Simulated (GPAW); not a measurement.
**Sr2HN (R-3m): changed settings of a GW run in GPAW**

What do changed inputs do to GW on Sr2HN (R-3m)?

Main program and level: GPAW 26.7.0; LDA and many-body steps on it, plane waves.

## 1. The starting structure

It takes space group R-3m (No. 166, trigonal). The conventional cell has a = 3.813 Å, b = 3.813 Å, c = 18.907 Å, α = 90.00°, β = 90.00°, γ = 120.00°. Nearest to Sr lie 3 N at 2.59 Å and 3 H at 2.84 Å. Nearest to H lie 6 Sr at 2.84 Å. Nearest to N lie 6 Sr at 2.59 Å. Farther neighbours and most contacts between anions are not listed.

Coordinates:

```xyz
4
Lattice="1.9067 1.1009 6.3023 -1.9067 1.1009 6.3023 0.0000 -2.2017 6.3023" Properties=species:S:1:pos:R:3 pbc="T T T"
Sr    0.0000    0.0000   14.3929
Sr    0.0000    0.0000    4.5139
H     0.0000    0.0000    0.0000
N     0.0000    0.0000    9.4534
```

The cell and positions are those that the Materials Project relaxed with its own functionals (PBE, PBE+U or r2SCAN), kept fixed.

## 2. Base

This step: GPAW 26.7.0; G0W0 on LDA, plane waves, PAW.

Now the one-shot GW correction: screening in the RPA, then the self-energy of the levels asked for.

File run.py:

```python
import json
import numpy as np
from gpaw.mpi import world
from gpaw.response.g0w0 import G0W0

gw = G0W0('full.gpw',
    filename='gw',
    kpts=[0, 6],
    bands=(11, 15),
    ecut=39,
    nbands=43,
    integrate_gamma='WS',
    ppa=True)
gw.calculate()
res = {mode: {k: v for k, v in r.items() if k != 'sigma_eskwn'}
       for mode, r in gw.all_results.items()}

if world.rank == 0:
    with open('result.json', 'w') as f:
        json.dump(res, f, default=lambda x: x.tolist())
```

On the command line:

```
$ mpirun -n 4 gpaw python run.py
```

Numbers of over 12 decimals in the logs are rounded to 6 here.

The log of the run:

```text
Using integrator: PointIntegrator
FrequencyGridDescriptor(from 0.000+0.000j to 0.000+27.211j eV, 2 points)
Nonperiodic BCs:  [False False False]
Using integrator: PointIntegrator
FrequencyGridDescriptor(from 0.000+0.000j to 0.000+27.211j eV, 2 points)
Nonperiodic BCs:  [False False False]
  ___  _ _ _
 |   || | | |
 | | || | | |
 |__ ||_____|
 |___|

BZ k-points: Symmetries present (total): 12

  [... matrices ...]
64 k-points: 4 x 4 x 4 Monkhorst-Pack grid + [1/8,1/8,1/8]
13 k-points in the irreducible part of the Brillouin zone
       k-points in crystal coordinates                weights
   0:     0.00000000    0.00000000    0.00000000          1/64
   1:     0.25000000    0.00000000   -0.25000000          6/64
   2:     0.25000000    0.00000000    0.00000000          6/64
   3:     0.25000000    0.25000000   -0.25000000          6/64
   4:     0.25000000    0.25000000    0.00000000          6/64
   5:     0.25000000    0.25000000    0.25000000          2/64
   6:     0.50000000    0.00000000    0.00000000          3/64
   7:     0.50000000    0.25000000   -0.25000000          6/64
   8:     0.50000000    0.25000000    0.00000000         12/64
   9:     0.50000000    0.25000000    0.25000000          6/64
          ...
  12:     0.50000000    0.50000000    0.50000000          1/64

Distributing spins, k-points and bands (1 x 2 x 4) over 4 processes
Number of blocks: 1

Quasi particle states:
k-points (IBZ indices): [0, 6]
Band range: (11, 15)
  [... matrices ...]
Computational parameters:
Plane wave cut-off: 39 eV
Number of bands: 43
Coulomb cutoff: None
Broadening: 0.1 eV

fxc modes: GW
Kernel: RPA
Using Godby-Needs plasmon-pole approximation:
  Fitting energy: i*E0, E0 = 1.000 Hartree
Summing all q:

Calculating screened Coulomb potential
No Coulomb truncation
FrequencyGridDescriptor(from 0.000+0.000j to 0.000+27.211j eV, 2 points)
Removing empty qpoint cache files...

Calculating chi0 body with:
    Ground state adapter containing:
    Number of spins: 1
    Number of kpoints: 64
    Number of irreducible kpoints: 13
    Number of completely occupied states: 13
    Number of partially occupied states: 13
    Occupied states memory: 12.6953125 M / cpu

    Linear response parametrization:
    q_c: [0.0, 0.0, 0.0]
    Number of frequency points: 2
    Planewave cutoff: 39.0
    Number of bands: 43
    Number of planewaves: 37
    Broadening (eta): 1e-06
    comm.size: 4
    kncomm.size: 4
    blockcomm.size: 1

    Memory estimate of potentially large arrays:
        chi0_wGG: 0.041779 M / cpu
Integrating chi0 body.

Symmetries of q_c:
    Direct symmetries (Uq -> q): 12
    Indirect symmetries (TUq -> q): 0
In total 12 allowed symmetries.

  [... matrices ...]
13 groups of equivalent kpoints. 79.6875% reduction.

Integral kind: response function
Integrating chi0 head and wings.

Symmetries of q_c:
    Direct symmetries (Uq -> q): 12
    Indirect symmetries (TUq -> q): 0
In total 12 allowed symmetries.

  [... matrices ...]
13 groups of equivalent kpoints. 79.6875% reduction.

Integral kind: response function wings

Calculating chi0 body with:
    Ground state adapter containing:
    Number of spins: 1
    Number of kpoints: 64
    Number of irreducible kpoints: 13
    Number of completely occupied states: 13
    Number of partially occupied states: 13
    Occupied states memory: 12.6953125 M / cpu

    Linear response parametrization:
[... the further q-points ...]

Results:
f:      Occupation numbers
eps:     KS-eigenvalues [eV]
vxc:     KS vxc [eV]
exx:     Exact exchange [eV]
sigma:   Self-energies [eV]
dsigma:  Self-energy derivatives
Z:       Renormalization factors
qp:      QP-energies [eV]

k-point 0 (0): (0.000, 0.000, 0.000)                GW
band       f     eps     vxc     exx   sigma  dsigma       Z      qp
                                                                   GW
  11   1.000   4.168 -15.707 -18.784   3.604  -0.300   0.769   4.573
  12   1.000   4.168 -15.707 -18.784   3.603  -0.300   0.769   4.572
  13   0.000   8.673 -13.560  -8.679  -2.948  -0.264   0.791  10.202
  14   0.000   8.945 -11.569  -6.205  -3.629  -0.226   0.816  10.360

k-point 1 (6): (0.500, 0.000, 0.000)                GW
band       f     eps     vxc     exx   sigma  dsigma       Z      qp
                                                                   GW
  11   1.000   4.295 -15.820 -18.918   3.461  -0.294   0.773   4.576
  12   1.000   4.372 -16.227 -19.382   3.684  -0.299   0.770   4.780
  13   0.000   6.086  -9.339  -4.927  -3.270  -0.212   0.825   7.027
  14   0.000   7.167 -10.767  -5.774  -3.426  -0.216   0.822   8.455
```

It took 57 s on 4 MPI ranks of Arm Neoverse V2, shared host; peak memory 2.2 GiB.

Numbers from this step:

| Item | Value |
| --- | --- |
| G0W0 gap on the points computed | 2.247 eV |
| least direct G0W0 gap on the computed points | 2.247 eV |
| Z at the valence top | 0.7699 |
| Z at the conduction bottom | 0.8250 |
| starting gap on the mesh | 1.713 eV |
| k of the valence top | 0.5, 0, 0 |
| k of the conduction bottom | 0.5, 0, 0 |

The gap on the mesh goes from 1.71 eV to 2.25 eV, a correction of +0.53 eV.

## 3. Unknown treatment of q = 0

Edit run.py of step 2 so:

```diff
@@ -9,5 +9,5 @@
     bands=(11, 15),
-    ecut=39,
-    nbands=43,
-    integrate_gamma='WS',
+    ecut=52,
+    nbands=67,
+    integrate_gamma='analytic',
     ppa=True)
```

On the command line:

```
$ mpirun -n 4 gpaw python run.py
```

The log of the run:

```text

--- the script ended with ---
KeyError: 'analytic'
```

Run time: 11 s. Hardware: 4 MPI ranks; peak memory 0.48 GiB.

The run stopped with an error after 11 s.

The fault put into this input: unknown treatment of q = 0.

## 4. Side by side

Times are wall times on 4 MPI ranks of Arm Neoverse V2, shared host, good to a factor of about two.

| run | mesh | bands | screening cutoff (eV) | DFT gap (eV) | gap on the mesh (eV) | direct (eV) | time |
| --- | --- | --- | --- | --- | --- | --- | --- |
| base | 4×4×4 | 43 | 39 | 1.713 | 2.247 | 2.247 | 57 s |

## 5. What came out

```
base         : 2.247 eV
known limits : not at the basis limit; no spin-orbit coupling
```

What this shows: Bands and cutoff are finite, so the gap is not at the basis limit. The miss can reach some tenths of an eV and take either sign; the mesh is an error of its own. These stock PAW sets were not made for GW. In the G0W0 run levels were corrected at 2 k points alone, so a gap called «on the mesh» is the least over those, and an edge elsewhere would be missed. Mesh or cutoff lie under what a gap needs, so these runs test behaviour and cost; their gaps are not to be quoted. The many-body steps are scalar-relativistic: spin-orbit coupling is not in them.

[Paths, hosts, dates, memory and timing lines, banners, echoed tables and standing remarks are left out of the program output.]

[Logs are printed without paths, hosts, clocks, repeated set-up lines and the standing remarks that a program may print on its own settings, such as how far it seeks lower states.]

[Runs of the session that timed out or met a known fault of the program may be left out.]

[Hosts, paths, dates, database ids (printed as entryN), source tags and the programs' standing remarks are cut or masked in the printed files.]
